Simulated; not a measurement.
# Spin-orbit splitting of the valence-band top of germanium at Γ and its effect on the gap

Holes in germanium collect at the top of the valence band, at Γ. How many bands meet there, and how far below them the next one lies, governs the hole masses and the infrared absorption of p-type material. Without spin-orbit coupling the top is a threefold orbital level. Suppose that a calculation with the coupling has given the position of the twofold level split off from it. Where does the fourfold level lie, and what happens to the gap?

Energies are counted from the valence top of the calculation without spin-orbit coupling.

| quantity | symbol | value | unit | origin |
| --- | --- | --- | --- | --- |
| threefold level at Γ without spin-orbit coupling, from the valence top of that calculation | $\varepsilon_t$ | 0 | eV | computed [1] |
| twofold level with spin-orbit coupling, same zero | $E_{1/2}$ | −0.1941 | eV | computed [2] |
| gap without spin-orbit coupling | $E_g^0$ | 0.4423 | eV | computed [1] |

[1] Computed: unnamed code, DFT, r2SCAN, plane waves, PAW; PAW set soft_1.

[2] Computed: unnamed code, DFT, r2SCAN with spin-orbit coupling, plane waves, PAW; PAW set soft_1.

## A student's solution (contains an error)

> The threefold level becomes six states when spin is included, and these split into a fourfold and a twofold level. The twofold level has gone down by
>
> $$\lambda = 0-(-0.1941\ \text{eV}) = 0.1941\ \text{eV}.$$
>
> The splitting is symmetric about the original level, so the fourfold level goes up by the same amount:
>
> $$E_{3/2} = 0 + 0.1941\ \text{eV} = 0.1941\ \text{eV}.$$
>
> The valence top rises by this much, so the gap falls to $0.4423-0.1941 = 0.2482$ eV.

*The comments that follow are a tutor's.*

## Four states against two

The value of $\lambda$ is right; the error is the word "symmetric". Two levels move apart symmetrically when they hold equally many states. Here four states go up and two go down, and in first order the sum of all six shifts must vanish. The student's shifts give

$$4\times0.1941\ \text{eV}-2\times0.1941\ \text{eV}\approx0.39\ \text{eV},$$

which is not zero. Counting the states would have exposed the slip before the gap was touched.

## The triplet with spin

Around each atom the three states look like $p$ functions $x, y, z$, so they can be treated as an effective $l=1$. Across the cell they form bonding combinations, even under inversion about the bond centre, and belong to $\Gamma_5^+$. With spin ½, which belongs to $\Gamma_6^+$, the product is

$$\Gamma_5^+\otimes\Gamma_6^+=\Gamma_8^+\oplus\Gamma_7^+ .$$

The fourfold $\Gamma_8^+$ corresponds to $j=3/2$, the twofold $\Gamma_7^+$ to $j=1/2$.

The first approximation is to keep only the action of spin-orbit coupling within the triplet. Cubic symmetry then leaves a single constant:

$$H=\varepsilon_t+\lambda\,\mathbf l\cdot\mathbf s,\qquad
\mathbf l\cdot\mathbf s=\tfrac12\left[j(j+1)-l(l+1)-s(s+1)\right],$$

with angular momenta in units of $\hbar$. The bracket gives $\mathbf l\cdot\mathbf s=+\tfrac12$ for $j=3/2$ and $-1$ for $j=1/2$, hence

$$E_{3/2}=\varepsilon_t+\frac{\lambda}{2},\qquad E_{1/2}=\varepsilon_t-\lambda,\qquad \Delta=E_{3/2}-E_{1/2}=\frac{3\lambda}{2}.$$

The weighted sum of the shifts, $4(\lambda/2)-2\lambda$, is zero as required.

The second approximation is that the two calculations share their energy zero, which holds as far as the coupling leaves the electron density unchanged.

The third concerns the conduction edge. In the calculations used here the conduction minimum lies at Γ, so the gap is direct, whereas real germanium has its minimum at L. Both conduction states are orbitally non-degenerate, so the mean of $\mathbf l$ vanishes in them and neither shifts in first order. The gap therefore falls by the rise of the fourfold level alone, $\lambda/2$.

## Levels and gap

The coupling constant follows from the twofold level:

$$\lambda=\varepsilon_t-E_{1/2}=0-(-0.1941\ \text{eV})=0.1941\ \text{eV}.$$

The fourfold level rises by half of this:

$$E_{3/2}=0+\frac{0.1941\ \text{eV}}{2}=0.09705\ \text{eV}.$$

The splitting is

$$\Delta=\frac{3\times0.1941\ \text{eV}}{2}=0.2912\ \text{eV}.$$

The gap is lowered by

$$-\delta E_g=\frac{0.1941\ \text{eV}}{2}=0.09705\ \text{eV},$$

and becomes

$$E_g^{SO}=0.4423\ \text{eV}-0.09705\ \text{eV}=0.3453\ \text{eV}.$$

As a share of the gap without coupling, the lowering is

$$\frac{-\delta E_g}{E_g^0}=\frac{0.09705}{0.4423}=22\,\%.$$

This share belongs to the computed r²SCAN gap. With a different gap, the same lowering in eV would be a different share.

| quantity | by hand | reference | unit | hand value less reference |
| --- | --- | --- | --- | --- |
| fourfold level, against the calculation with spin-orbit coupling | 0.09705 | 0.09419 (a) | eV | +0.0029 |
| splitting | 0.2912 | 0.2883 (a) | eV | +0.0029 (+1.0 %) |
| gap | 0.3453 | 0.3505 (a) | eV | −0.0052 (−1.5 %) |
| splitting, against measurement (valence band spin-orbit splitting) | 0.2912 | 0.29 (b) | eV | +0.0012 (+0.4 %) |

(a) Full calculation, as in [2].

(b) Measured: "The graphene/n-Ge(110) interface: structure, doping, and electronic properties" (2018, arXiv:1801.00549); literature value for bulk Ge; literature value quoted in the paper's computational part; measurement temperature not given.

## What first order leaves out

The fuller calculation is r²SCAN with spin-orbit coupling included. The twofold level was taken from the same calculation, so the fourfold level is the real test of the splitting rule. The estimate is 0.0029 eV too high, about 3 % of the shift. The splitting has the same absolute miss, which looks smaller only because it is divided by a larger number.

The estimated gap is 0.0052 eV too small, and the levels show where this comes from. In the fuller calculation the height of the conduction edge is the sum of the gap and the fourfold level, $0.3505\ \text{eV}+0.09419\ \text{eV}$. That is roughly 2 meV above its place without the coupling, 0.4423 eV. So a little over half of the miss comes from the valence top and the rest from the conduction edge, which the model held fixed.

A displaced energy zero cannot be the whole explanation. The weighted centre of the six valence states, $(4\times0.09419-2\times0.1941)/6$ eV, lies about 2 meV below the original level. A displaced zero would move every level down by this much, whereas the conduction edge has moved up.

First order leaves out the coupling to other levels of the same double-group symmetry. Spin-orbit coupling conserves parity, so the even valence triplet does not mix with the lowest conduction levels at Γ, which are odd; only more distant levels can contribute. The response of the electron density is left out as well, and it need not shift all levels alike. In the full calculation the s-like levels at Γ rise by roughly 1 to 2 meV, while the weighted centres of the p-like triplets fall by roughly 2 meV, so the small remaining shifts depend on the character of the orbital. Second-order shifts grow as the square of the coupling, so the rule is less safe for heavier atoms. Away from Γ it fails for another reason: the triplet is already split by the motion of the electron through the crystal, and $\lambda\,\mathbf l\cdot\mathbf s$ alone no longer fixes the levels.

The measured splitting is a literature value for bulk germanium, quoted in the computational part of a paper on the graphene/n-Ge(110) interface (arXiv:1801.00549), with no temperature given. At its two figures, 0.29 eV, the estimate agrees with it. Since the estimate is 3/2 times the computed depth of the twofold level, this agreement speaks for the r²SCAN value of that depth as much as for the 2:1 rule.

Wall times in the study that this comes from, which may hold more runs than are used here (SCF and bands, Ge, 2 atoms, k-mesh 8×8×8, cutoff 500 eV), all on 1 × NVIDIA H100 80GB HBM3 (shared by up to 6 runs) with 3 threads of AMD EPYC 7R13 (Zen 3), shared host:

| level | wall time |
| --- | --- |
| r2SCAN | 13 s |
| r2SCAN, spin-orbit | 6.9 s |

[Starting structures of one or more of these runs were taken from the Crystallography Open Database.]
